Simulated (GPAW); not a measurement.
Consider YB2 (P6/mmm).

```cif
data_structure
_symmetry_space_group_name_H-M 'P 1'
_symmetry_Int_Tables_number 1
_cell_length_a 3.3042
_cell_length_b 3.3042
_cell_length_c 3.8465
_cell_angle_alpha 90.000
_cell_angle_beta 90.000
_cell_angle_gamma 120.000
_cell_volume 36.37
loop_
_atom_site_label
_atom_site_type_symbol
_atom_site_fract_x
_atom_site_fract_y
_atom_site_fract_z
_atom_site_occupancy
Y1 Y 0.00000 0.00000 0.00000 1
B2 B 0.66667 0.33333 0.50000 1
B3 B 0.33333 0.66667 0.50000 1
```

Absorber: atom 2, with 3 B at 1.91 Å (trigonal planar, site symmetry -6m2). Method: GPAW, LDA, excited-electron core hole (neutral cell), 18-atom cell with 5.7 Å between holes, 6×6×4 k points, dipole transitions, Gaussian full width 0.9 eV up to 4 eV, rising linearly to 3.5 eV at 25 eV.

Question: Where do the maxima of the B K edge fall?

Main maxima up to 24 eV above the zero (height): 2.6 eV (0.99), 6.7 eV (2.14) and 23.3 eV (0.76). A K edge sees empty p states on the absorber. The total-energy difference is 189.91 eV. One term is added: -5.56 eV, since the hole is spin-paired here and a spin-polarised one costs that much less in the free atom (computed apart). The photon energy is then 184.35 eV. The functional leaves an error in such absolute values: in the free atom LDA prices this hole 2.2 eV below PBE (computed apart), and PBE is itself good to a few eV.

The B K spectrum (energy from the lowest empty level; intensity scaled to a mean of 1 over the first 20 eV; polarised curves are means over the symmetry-equivalent atoms):

```
E (eV)  isotropic  ε ⊥ c  ε ∥ c
 -2.00       0.00   0.00   0.00
 -1.25       0.00   0.00   0.00
 -0.50       0.03   0.02   0.06
  0.25       0.22   0.14   0.37
  1.00       0.22   0.13   0.39
  1.75       0.42   0.24   0.77
  2.50       0.98   0.69   1.56
  3.25       0.92   1.01   0.73
  4.00       0.98   1.12   0.70
  4.75       1.29   1.32   1.24
  5.50       1.69   1.55   1.98
  6.25       2.04   1.84   2.43
  7.00       2.08   1.96   2.33
  7.75       1.76   1.71   1.85
  8.50       1.68   1.88   1.28
  9.25       1.70   2.15   0.80
 10.00       1.68   2.14   0.75
 10.75       1.51   1.84   0.86
 11.50       1.17   1.35   0.80
 12.25       0.95   1.11   0.64
 13.00       0.87   1.07   0.47
 13.75       0.77   0.98   0.36
 14.50       0.67   0.83   0.35
 15.25       0.59   0.69   0.41
 16.00       0.53   0.55   0.47
 16.75       0.44   0.41   0.52
 17.50       0.38   0.30   0.56
 18.25       0.36   0.24   0.61
 19.00       0.37   0.23   0.65
 19.75       0.41   0.27   0.69
 20.50       0.48   0.34   0.74
 21.25       0.58   0.45   0.82
 22.00       0.68   0.57   0.90
 22.75       0.75   0.65   0.94
 23.50       0.76   0.69   0.91
 24.25       0.72   0.66   0.84
 25.00       0.64   0.60   0.73
 25.75       0.55   0.52   0.61
 26.50       0.48   0.46   0.50
 27.25       0.44   0.44   0.43
 28.00       0.44   0.46   0.41
 28.75       0.47   0.48   0.44
 29.50       0.49   0.48   0.51
 30.25       0.50   0.46   0.58
 31.00       0.50   0.44   0.63
 31.75       0.51   0.44   0.63
```

The holes are only 5.7 Å apart, so the shape is probably not converged with cell size; no larger cell was run here. The structure is a published determination, not relaxed.

Measured cost of the runs behind these results (GPAW, LDA, YB2, cutoff 430 eV), all on 4 MPI ranks of Intel Xeon Platinum 8375C at 2.90GHz (Ice Lake), shared host:

| run | atoms | k-mesh | spectrum's k-mesh | empty bands | core hole | wall time |
| --- | --- | --- | --- | --- | --- | --- |
| SCF | 3 | 9×9×7 | – | – | – | 5.2 s |
| core-level spectrum | 18 | 5×5×3 | 6×6×4 | 163 | XCH | 5.8 min |

[Banner, clock and machine lines of the logs are left out without a mark of their own.]

[Logs are printed without paths, hosts, clocks, repeated set-up lines and the standing remarks that a program may print on its own settings, such as how far it seeks lower states.]

[Hosts, paths, dates, database ids (printed as entryN), source tags and the programs' standing remarks are cut or masked in the printed files.]

[Lists of maxima count a maximum above −3 eV only where it reaches 4 % of the highest in the window and stands out from its surroundings by 2 % of it (1.5 % where it reaches 55 %); shoulders and weaker maxima are passed over, and of the rest the first, up to two pre-edge ones and the few strongest are named.]
